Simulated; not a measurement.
# O_i (4-fold void) (0) in a 80-atom cell of In2O3 (R-3c), part 2 of 2

Aim: the structure, spin and electronic states of O_i (4-fold void) in In2O3 (R-3c) with charge 0. The model is a cell of 80 host atoms with 1 O put in.

Plane-wave PAW DFT, r2SCAN and PBEsol; relaxation and single points of a defect supercell.

So far: The starting structure; Relaxation, r2SCAN.

## 3. Levels and charges at this geometry

Level of this step: plane-wave PAW DFT, r2SCAN; single point of a neutral defect supercell on the structure relaxed with r2SCAN; PAW set soft_1.

Defect states can disperse in a cell of this size, so the energy is taken again at a 2×2×2 shifted mesh, on the relaxed structure. This run also reports how far each state near the gap is spread, and the spin density at the nuclei.

The sampling is now a 2×2×2 shifted mesh.

q0_M2.point/input.yaml reads:

```yaml
crystal:
  checkpoint: "../q0_M2.relax.run"
  host: checkpoint
basis:
  ecutwfc: 500
  xc_grid: 2
hamiltonian:
  xc: r2scan
  pseudopotentials: { kind: paw, paw: { folder: soft_1 } }
kpoints:
  mp_grid: { grid: [2, 2, 2], shift: [0.5, 0.5, 0.5] }
magnetization:
  spin_polarized: true
  initial_magnetization: 2
  spin_locking: { lock_magnetization: hard }
scf:
  occupations: { method: fermi_dirac, width: 0.01 }
  max_iter: 100
output:
  forces: true
  eigenvalues: true
  charged_corrections:
    epsilon: [5.22, 5.22, 4.98]
    static_epsilon: [12.14, 12.14, 15.15]
    defect_position: [0.232823, 0.310221, 0.176441]
  eigenstates: { localisation: true }
  populations: true
  efg: {}
  band_densities: [{ bands: [v1, v1] }, { bands: [c1, c1] }]
  write_density: true
  write_potential: true
  volumetric_format: npy
checkpoint:
  read: "../q0_M2.relax.run"
  write: "../q0_M2.point.run"
  compress: false
  write_wavefunctions: false
  write_every: 100000
```

Launch:

```bash
$ dft run input.yaml --threads 10 --pin off --max-ram 37683MiB --backend cuda --events-out ev --progress --plain --runs-dir out
```

Numbers of over 12 decimals in the logs are rounded to 6 here.

Output:

```text
[...]
crystal.checkpoint: the structure is that of <dir>, a `relax` run, at its step 11: its result, under r2scan at a charge of 0 e; 81 atoms read, 0 with a starting moment; crystal.structure_sha256 for this input is
In: output.efg is read without spin–orbit coupling, which moves field gradients at and beside such atoms by some per cent and up to a factor of two; PAW files take it under magnetization.noncollinear and magnetization.spin_orbit
[...]
GPU FFT provider: cuFFT
GPU libraries: cuBLAS 13.8.2, cuFFT 12.4.0, cuSOLVER 12.3.4
Crystal: 81 atoms, lattice volume = 1020.616 Å³
Basis set: ecut = 500 eV, 25859 PW (Γ), exchange–correlation on 180×180×180 points (8 copies of the dense FFT grid, shifted against one another)
Bands: 437, of which v1, the nominal top of the filled ones, is band 355 counted from 1 (354 counted from 0)
Symmetry: 1 space group operations
[...]
k-points: 4 of 8 (time reversal used)
[...]
Stability of the state it starts from, as read at its close in the collinear treatment: not read, because the mixer in use, unlike msr1, does not test its closes by its own steps (another_mixer); its run was given moments
Starting moments: Σ|m| = 2 μB on 81 of 81 sites; this step starts from the density that it was given
[...]
GPU buffer pool allocated for 729000 grid points (all kernels)
[...]
SCF iter   9: F=-207456.341652 eV  HF=-207456.341652 eV  |F-HF|=1.41e-8  |Δ(HF+E_count)|=   4.92e-8  Δρ=1.34e-6 (↑9.18e-7 ↓1.34e-6)  dr2=4.35e-8  dr2_τ=9.34e-10  dr2_m=2.35e-9  M=2.000 μB ∫|m|=2.318 μB  ethr=1.41e-11  ⟨swp⟩=9.0  Hψ=26968  notcnv=0
SCF 1 converged in 9 iterations: F = -207456.341652 eV  dr2 = 4.35e-8
[...]
this state was not tested for a lower state beside it, because the mixer in use, unlike msr1, does not test its closes by its own steps (another_mixer; see scf.mixing.algorithm and scf.lower_state_search)
SCF converged after 9 iterations
Magnetization: 2.0000 μB (356.0000 up, 354.0000 down)
Absolute magnetization: 2.3247 μB (∫|ρ↑−ρ↓|, with the PAW one-centre terms)
[...]
Per-site moments (μB) at R_I (Å): [(-0.00289637, 0.885053), (-3.7403268054177835e-6, 0.877949), (0.00148255, 0.878966), [... 78 left out ...]
Free energy (F): -207456.341652 eV
[...]
Internal energy: -207456.341652 eV  (E = F + TS)
E sigma→0 (E₀):  -207456.341652 eV
Fermi energy:    9.519321 (↑ 9.793669, ↓ 9.519321) eV
[...]
--- Forces (eV/Å), atoms counted from 1 ---
  atom   1  In    -0.00001241     0.00950046     0.00525978
  atom   2  In    -0.00039653     0.00166867    -0.00300899
  atom   3  In    -0.00435753     0.00471275    -0.00158138
  [... 1 atom left out ...]
  atom   5  O     -0.01350237    -0.02649250    -0.01296322
  atom   6  O     -0.00364613     0.00580019    -0.00222284
  atom   7  O      0.02453667    -0.00412867     0.00244396
  [... 1 atom left out ...]
  atom   9  O      0.01137765    -0.00575429    -0.02070237
  atom  10  O      0.01490848    -0.01781602    -0.00261190
  [... 1 atom left out ...]
  atom  12  In    -0.01091282    -0.00424085     0.00854296
  [... 11 atoms left out ...]
  atom  24  In     0.01903837    -0.00382716     0.00812373
  [... 56 atoms left out ...]
  atom  81  O     -0.01607561     0.01666741     0.00139180
  max |Σ_I F_I| component: 1.53e-3 eV/Å
--- PAW observables at the nuclei: V_zz in 10²¹ V/m², potentials from the cell's mean, atoms counted from 1 ---
  atom   1  In V_zz =    +2.313054   η = 0.7659   by run symmetry: allowed
            electrostatic potential = -7942.405517 V   contact ρ = 1198048.237334 e/Å³   contact ρ_s (e/Å³): all electrons -1.317298, valence -1.254266
  [... 2 lines on atoms farther from the defect left out ...]
  atom   3  In V_zz =    -3.127863   η = 0.5858   by run symmetry: allowed
[...]
atom   5  O  V_zz =    -3.021744   η = 0.7869   by run symmetry: allowed
[...]
atom   6  O  V_zz =    -3.117946   η = 0.8649   by run symmetry: allowed
[...]
atom   7  O  V_zz =    -4.481333   η = 0.4846   by run symmetry: allowed
[...]
atom   9  O  V_zz =    +8.880258   η = 0.8936   by run symmetry: allowed
[...]
atom  10  O  V_zz =    -4.520213   η = 0.6193   by run symmetry: allowed
[...]
atom  12  In V_zz =    +5.428285   η = 0.1677   by run symmetry: allowed
[...]
atom  24  In V_zz =    +8.115737   η = 0.3728   by run symmetry: allowed
[...]
atom  81  O  V_zz =   -13.415827   η = 0.4641   by run symmetry: allowed
[...]
--- Band table (eV; the first three rows and the last of 8) ---
[...]
[... further k-points left out ...]
--- Löwdin populations: 81 sites ---
  site symbol       q [e]    m [muB]
     0     In     11.7334    -0.0254
     1     In     11.7401    -0.0003
     2     In     11.7293    -0.0226
  [... 1 atom left out ...]
     4      O      6.7398     0.1549
     5      O      6.6800     0.3253
     6      O      6.7829     0.0049
  [... 1 atom left out ...]
     8      O      6.6072     0.5398
     9      O      6.7826     0.0110
  [... 1 atom left out ...]
    11     In     11.7331    -0.0282
  [... 11 atoms left out ...]
    23     In     11.7339    -0.0184
  [... 56 atoms left out ...]
    80      O      6.4073     1.0182
  spilling = 0.003672 (of n_electrons = 710.000000)
--- Band densities, each state counted as filled ---
  window                                       electrons  max residual (eV)  cut levels
  bands: [v1, v1]                    1.000000 + 1.000000             2.1e-4           0
  bands: [c1, c1]                    1.000000 + 1.000000             1.3e-4           0
```

Run time: 19 s. Hardware: 1 × NVIDIA H100 80GB HBM3 with 10 threads of AMD EPYC 7R13 (Zen 3), shared host; peak memory 3.4 GiB; 2.2 min of CPU time.

The column dr2 measures how far the density is from self-consistency, as an energy; F and HF (Harris–Foulkes) agree once it is small.

Under r2SCAN at a 2×2×2 shifted mesh the largest force component on this structure is 0.03 eV/Å.

States next to the filling edge at the first k-point, on the run's own zero (eigenstates.tsv). The participation number counts the atoms that a state is spread over, of 81; bands count from 0.

```csv
spin,band,energy (eV),occupation,participation,largest share on,share
down,348,8.507,1.00,44.0,O17,0.05
down,349,8.515,1.00,43.1,O66,0.04
down,350,8.522,1.00,41.7,O59,0.05
down,351,8.546,1.00,37.6,O5,0.06
down,352,8.572,1.00,16.0,O45,0.18
down,353,8.835,1.00,11.3,O81,0.18
down,354,10.189,0.00,3.1,O81,0.50
down,355,10.651,0.00,5.5,O9,0.32
down,356,10.932,0.00,36.9,O9,0.11
down,357,12.721,0.00,80.0,In24,0.02
down,358,13.940,0.00,65.4,In24,0.03
up,350,8.490,1.00,42.6,O80,0.05
up,351,8.508,1.00,41.4,O59,0.05
up,352,8.518,1.00,43.7,O45,0.05
up,353,8.532,1.00,36.2,O49,0.06
up,354,8.549,1.00,25.8,O45,0.13
up,355,8.723,1.00,9.1,O81,0.18
up,356,10.852,0.00,80.1,In24,0.02
up,357,12.680,0.00,79.9,In24,0.02
up,358,13.910,0.00,63.5,In24,0.05
up,359,13.946,0.00,68.3,In33,0.03
up,360,13.985,0.00,65.4,In72,0.03
```

Under r2SCAN at the first k-point of a 2×2×2 shifted mesh, the highest filled state is spin down, spread over 11 of 81 atoms, and the lowest empty one, 1.35 eV above it, is spin down, spread over 3 of 81 atoms.

Löwdin populations of the atoms near the centre, and their excess over far atoms of the same element, which can also hold differences between inequivalent host sites (the log counts sites from 0):

```csv
atom,distance from the centre (Å),electrons,excess
O81,0.38,6.407,-0.377
In3,1.91,11.729,-0.011
O6,2.10,6.680,-0.105
O5,2.16,6.740,-0.045
In1,2.48,11.733,-0.007
O9,2.48,6.607,-0.177
In24,2.53,11.734,-0.006
In12,2.74,11.733,-0.007
```

The largest moments in the atoms' spheres: O81 0.94, O9 0.49, O6 0.30, O5 0.15, O26 0.04, O18 0.01 μB.

Contact couplings A = (2/3) μ0 ge μB gN μN ρs / (2S h), for each element's most abundant magnetic isotope:

```csv
atom,isotope,distance from the centre (Å),contact spin density (e/Å³),A (MHz)
In3,115In,1.91,-1.65,-120.3
In1,115In,2.48,-1.32,-96.2
In12,115In,2.74,-1.25,-91.2
In24,115In,2.53,-0.773,-56.5
O81,17O,0.38,1.02,-45.8
In23,115In,4.04,-0.512,-37.4
O9,17O,2.48,0.744,-33.4
In44,115In,3.38,-0.430,-31.4
O6,17O,2.10,0.596,-26.8
In11,115In,3.63,-0.357,-26.1
```

Spin density in the ac plane at fractional y = 0.310, through the centre, with atoms of In and O within 0.45 Å of it.

Values in units of 1e-1 e/Å³, 13 rows by 16 columns, each cell a mean:
```
0.0 0.0 0.0 0.0 0.0 0.0 0.0 0.0 0.0 0.0 0.0 0.0 0.0 0.0 0.0 0.0
0.0 0.0 0.0 0.0 0.0 0.0 0.0 0.0 0.0 0.0 0.0 0.0 0.0 0.0 0.0 0.0
0.0 0.0 0.0 0.0 0.0 0.0 0.0 0.0 0.0 0.0 0.0 0.0 0.0 0.0 0.0 0.0
0.0 0.0 0.0 0.0 0.0 0.0 0.0 0.0 0.0 0.0 0.0 0.0 0.0 0.0 0.0 0.0
0.0 0.0 0.0 0.0 0.0 0.0 0.0 0.0 0.0 0.0 0.0 0.0 0.0 0.0 0.0 0.0
0.0 0.0 0.0 0.0 0.0 0.0 0.0 0.0 0.0 0.0 0.0 0.0 0.0 0.0 0.0 0.0
0.0 0.0 0.0 0.0 0.0 0.0 0.0 0.0 0.0 0.0 0.0 0.0 0.0 0.0 0.0 0.0
0.0 0.0 0.1 0.0 0.0 0.0 0.0 0.0 0.0 0.0 0.0 0.0 0.0 0.0 0.0 0.0
0.0 0.0 0.0 0.0 0.0 0.0 0.0 0.0 0.0 0.0 0.0 0.0 0.0 0.0 0.0 0.0
0.1 0.0 0.2 0.7 0.0 0.0 0.0 0.0 0.0 0.0 0.0 0.0 0.0 0.0 0.0 0.0
0.0 0.0 0.2 4.0 5.0 0.5 0.0 0.0 0.0 0.0 0.0 0.0 0.0 0.0 0.0 0.0
0.0 0.0 0.0 0.3 2.2 0.9 0.0 0.0 0.0 0.0 0.0 0.0 0.0 0.0 0.0 0.0
0.0 0.0 0.0 0.0 0.0 0.0 0.0 0.0 0.0 0.0 0.0 0.0 0.0 0.0 0.0 0.0
```
Columns run along a (11.6 Å), rows up along c (11.6 Å). Atoms in or near the plane, at fractional coordinates: In at (0.32, 0.32), O at (0.12, 0.48), In at (0.32, 0.82), O at (0.12, 0.98), In at (0.81, 0.32), O at (0.62, 0.48), In at (0.82, 0.82), O at (0.63, 0.98), O at (0.24, 0.17).

Electrostatic potential energy in the ac plane at fractional y = 0.310, through the centre, with atoms of In and O within 0.45 Å of it. With pseudopotentials it is smooth inside the atoms' cores, unlike the true potential.

Ten even steps from '0' (-26 eV) to '9' (15 eV), each cell a mean:
```
783005898999987678710389889988876
788413776678998777862268756789887
899998862013689988899887410147999
999999962000168999999998400003799
889999985100027998999999730000489
646999998620026885589999975201478
865899999986567897569999998765689
998889999999989999888899999999899
999888899999999999988889999999999
999988899999999999998889999999999
999999999999988999999999999999889
884369999998887788535899999888777
783005999998887678600389899988766
788423876578998778863267656789887
889988862013689988999887200258998
999999972000158999999998300004899
899999986100027987899999620001689
669999988631016884269999974101588
878999623686557897558999998766789
998888710169989999888899999999999
998878873159999999988889999999999
999888899889999999998888999999999
999999899999988999999999999999889
884369999999987788746899999888878
```
Columns run along a (11.6 Å; values clipped at the 3rd and 97th percentile), rows up along c (11.6 Å). Atoms in or near the plane, at fractional coordinates: In at (0.32, 0.32), O at (0.12, 0.48), In at (0.32, 0.82), O at (0.12, 0.98), In at (0.81, 0.32), O at (0.62, 0.48), In at (0.82, 0.82), O at (0.63, 0.98), O at (0.24, 0.17).

Valence density in the ac plane at fractional y = 0.310, through the centre, with atoms of In and O within 0.45 Å of it. It is the smooth field of the valence electrons, not physical close to the nuclei.

Ten steps, logarithmic in the rise over the least value, from '0' (0.03 × 1e0 e/Å³) to '9' (8.38 × 1e0 e/Å³), each cell a mean:
```
347886321234433333578742122444333
234677533333332222357764333333322
112344446776322121123444578752211
221111236999732222111122479985222
543100014799863344421000258997434
566420001367763356642100024787434
456531000123432235654200001233322
134432000001111112444210000011111
012222100000000000122211000000000
111111111111000011111111111110000
234321111233211123433211123322111
356753111345432224676421123443322
347886321234443333588742122444333
234676433333332222357754343333322
112344446776321111123444578642211
211011236899742233211122589985222
432101124799963345531001369997434
554212344467763346753100025776434
455323577533432235664210001233223
234323578853111012344310000011101
012222357753100000122211000000000
111122123443100001111111111110000
234321111222211112332111123332111
356753111233322223566421123444322
```
Columns run along a (11.6 Å), rows up along c (11.6 Å). Atoms in or near the plane, at fractional coordinates: In at (0.32, 0.32), O at (0.12, 0.48), In at (0.32, 0.82), O at (0.12, 0.98), In at (0.81, 0.32), O at (0.62, 0.48), In at (0.82, 0.82), O at (0.63, 0.98), O at (0.24, 0.17).

## 4. Single point, PBEsol

PBEsol on the same structure is run to see how far the result rests on the functional, though not on the errors that semilocal functionals share; the sampling changes too, to one point at (¼, ¼, ¼), so differences hold both changes. This run also reports how far each state near the gap is spread, and the spin density at the nuclei.

The sampling is now one point at (¼, ¼, ¼).

q0_M2.pbesol/input.yaml, as its differences from q0_M2.point/input.yaml of step 3:

```diff
@@ -4,9 +4,9 @@
 basis:
-  ecutwfc: 500
+  ecutwfc: 420
   xc_grid: 2
 hamiltonian:
-  xc: r2scan
-  pseudopotentials: { kind: paw, paw: { folder: soft_1 } }
+  xc: pbesol
+  pseudopotentials: { kind: paw, paw: { folder: soft_1 }, xc_functional: pbe }
 kpoints:
-  mp_grid: { grid: [2, 2, 2], shift: [0.5, 0.5, 0.5] }
+  mp_grid: { grid: [1, 1, 1], shift: [0.25, 0.25, 0.25] }
 magnetization:
@@ -32,5 +32,5 @@
   volumetric_format: npy
+  elf: true
 checkpoint:
-  read: "../q0_M2.relax.run"
-  write: "../q0_M2.point.run"
+  write: "../q0_M2.pbesol.run"
   compress: false
```

Output:

```text
[...]
GPU FFT provider: cuFFT
GPU libraries: cuBLAS 13.8.2, cuFFT 12.4.0, cuSOLVER 12.3.4
Crystal: 81 atoms, lattice volume = 1020.616 Å³
Basis set: ecut = 420 eV, 20049 PW (Γ), exchange–correlation on 160×160×160 points (8 copies of the dense FFT grid, shifted against one another)
Bands: 437, of which v1, the nominal top of the filled ones, is band 355 counted from 1 (354 counted from 0)
Symmetry: 1 space group operations
[...]
k-points: 1
[...]
Starting moments: Σ|m| = 2 μB on 3 of 81 sites
[...]
GPU buffer pool allocated for 512000 grid points (all kernels)
[...]
SCF iter   1: F=—  HF=-204307.478599 eV  |F-HF|=—  |Δ(HF+E_count)|=         —  Δρ=3.87e-2 (↑3.75e-2 ↓3.87e-2)  dr2=6.68e1  dr2_m=4.21e-1  M=2.000 μB ∫|m|=2.147 μB  β_m=0.30  ethr=3.10e-3  ⟨swp⟩=6.0  Hψ=3276  notcnv=0  defer=12
[...]
atom  81  O  V_zz =   -12.129910   η = 0.2082   by run symmetry: allowed
[...]
--- Band table (eV) ---
[...]
--- Löwdin populations: 81 sites ---
  site symbol       q [e]    m [muB]
     0     In     11.8530    -0.0199
     1     In     11.8534    -0.0002
     2     In     11.8481    -0.0143
  [... 1 atom left out ...]
     4      O      6.6608     0.1749
     5      O      6.6086     0.3273
     6      O      6.7101     0.0069
  [... 1 atom left out ...]
     8      O      6.5608     0.4931
     9      O      6.7086     0.0148
  [... 1 atom left out ...]
    11     In     11.8471    -0.0204
  [... 11 atoms left out ...]
    23     In     11.8480    -0.0151
  [... 56 atoms left out ...]
    80      O      6.3840     0.9504
  spilling = 0.003439 (of n_electrons = 710.000000)
--- Band densities, each state counted as filled ---
  window                                       electrons  max residual (eV)  cut levels
  bands: [v1, v1]                    1.000000 + 1.000000             1.2e-4           0
  bands: [c1, c1]                    1.000000 + 1.000000             1.5e-4           0
[key lines of the parts left out:]
SCF converged after 15 iterations
Magnetization: 2.0000 μB (356.0000 up, 354.0000 down)
Free energy (F): -204297.465018 eV
Fermi energy:    9.540347 (↑ 9.817007, ↓ 9.485010) eV
```

The job ended after 8.2 s (1 × NVIDIA H100 80GB HBM3 with 10 threads; peak memory 1.6 GiB).

Under PBEsol at one point at (¼, ¼, ¼) the largest force component on this structure is 0.11 eV/Å, so it isn't at rest in these settings.

Under PBEsol at one point at (¼, ¼, ¼), the highest filled state is spin up, spread over 5 of 81 atoms, and the lowest empty one, 0.76 eV above it, is spin down, spread over 3 of 81 atoms.

The largest moments in the atoms' spheres: O81 0.87, O9 0.44, O6 0.29, O5 0.16, O26 0.04, O10 0.01 μB.

Contact couplings A = (2/3) μ0 ge μB gN μN ρs / (2S h), for each element's most abundant magnetic isotope:

```csv
atom,isotope,distance from the centre (Å),contact spin density (e/Å³),A (MHz)
In3,115In,1.91,-1.13,-82.7
In1,115In,2.48,-1.08,-78.8
In12,115In,2.74,-0.903,-65.9
In24,115In,2.53,-0.658,-48.0
In44,115In,3.38,-0.371,-27.1
```

Spin density in the ac plane at fractional y = 0.310, through the centre, with atoms of In and O within 0.45 Å of it.

Ten even steps from '0' (-0.04 × 1e-1 e/Å³) to '9' (7.89 × 1e-1 e/Å³), each cell a mean:
```
000000000000000000000000000000000
000000000000000000000000000000000
000000000000000000000000000000000
000000000000000000000000000000000
000000000000000000000000000000000
000000000000000000000000000000000
000000000000000000000000000000000
000000000000000000000000000000000
000000000000000000000000000000000
000000000000000000000000000000000
000000000000000000000000000000000
000000000000000000000000000000000
000000000000000000000000000000000
000000000000000000000000000000000
000000000000000000000000000000000
000000000000000000000000000000000
000000000000000000000000000000000
000000000000000000000000000000000
000000231000000000000000000000000
000000279610000000000000000000000
000000015841000000000000000000000
000000000010000000000000000000000
000000000000000000000000000000000
000000000000000000000000000000000
```
Columns run along a (11.6 Å), rows up along c (11.6 Å). Atoms in or near the plane, at fractional coordinates: In at (0.32, 0.32), O at (0.12, 0.48), In at (0.32, 0.82), O at (0.12, 0.98), In at (0.81, 0.32), O at (0.62, 0.48), In at (0.82, 0.82), O at (0.63, 0.98), O at (0.24, 0.17).

From the caveats of place-levels on the r2SCAN run of this state at a 2×2×2 shifted mesh, each cut to its opening words:

- charge 0 (2 μB): the far atoms show a dipole or second moment of the defect's charge, for which the correction takes or leaves out 0.06 eV: further moments aren't read, and the [...]
- charge 0 (2 μB): its displacements don't fall off away from the defect: farther atoms stand 0.017 Å off the host's places
- charge 0 (2 μB): flagged: stability check not made

## 5. Results

| Item | Value |
| --- | --- |
| charge | 0 |
| total moment | 2.00 μB, locked in the input |
| energy over the lowest state of this charge, uncorrected | 1.33 eV |
| energy gained in the first finished relaxation of this state as set up | 3.16 eV, from the start as set up |
| largest displacement from the places given at the start (r2SCAN) | 0.64 Å |
| neighbours of O81 (r2SCAN) | O 2.10, O 2.26, In 2.28, In 2.28, O 2.31, In 2.37 Å |
| highest filled state at the first k-point (r2SCAN, 2×2×2 shifted mesh) | spin down, spread over 11 of 81 atoms |
| lowest empty state at the first k-point (r2SCAN, 2×2×2 shifted mesh) | 1.35 eV above it, spin down, spread over 3 of 81 atoms |
| largest moment in an atom's sphere (r2SCAN, 2×2×2 shifted mesh) | 0.94 μB on O81 |
| largest contact hyperfine coupling (r2SCAN, 2×2×2 shifted mesh) | -120 MHz (115In, In3) |
| highest filled state at the first k-point (PBEsol, one point at (¼, ¼, ¼)) | spin up, spread over 5 of 81 atoms |
| lowest empty state at the first k-point (PBEsol, one point at (¼, ¼, ¼)) | 0.76 eV above it, spin down, spread over 3 of 81 atoms |
| largest moment in an atom's sphere (PBEsol, one point at (¼, ¼, ¼)) | 0.87 μB on O81 |
| largest contact hyperfine coupling (PBEsol, one point at (¼, ¼, ¼)) | -83 MHz (115In, In3) |

**Reading.** At charge 0 the cell relaxes by 3.16 eV from its start (a figure that depends in part on that start) in its first finished relaxation; after the last one (r2SCAN) atoms stand up to 0.64 Å from the places given at the start; at the first k-point (r2SCAN, 2×2×2 shifted mesh) the highest filled state is spread over 11 of 81 atoms and the lowest empty one lies 1.35 eV above it. place-levels (r2SCAN) holds charge 0 at 0 μB (lowest) and 2 μB (1.33 eV over the lowest), and puts (+1/0) at 0.40 eV and (0/−1) at 2.30 eV (no change of the lowest state) above the valence top, with a gap of 1.80 eV. Another run of this charge, with another spin or start, lies 1.33 eV lower under r2SCAN at a 2×2×2 shifted mesh, so this is not the ground state. The energy fell by 3.163 eV from the randomly displaced start; against the sites as typed, O9 ends farthest off, by 0.64 Å, once the mean shift is taken out. What this leaves open (r2SCAN results): r2SCAN makes the gap too small and tends to spread out bound carriers; spin–orbit coupling, which can matter with heavy atoms, is left out.

[Logs are printed without paths, hosts, clocks, repeated set-up lines and the standing remarks that a program may print on its own settings, such as how far it seeks lower states.]

[Hosts, paths, dates, database ids (printed as entryN), source tags and the programs' standing remarks are cut or masked in the printed files.]

[A defect's name tells the site on which it was built; relaxed atoms can leave that site.]

[For some hosts the program warned that the k-mesh of the response run may be too coarse for force constants and the static dielectric constant; such warnings are not shown here.]
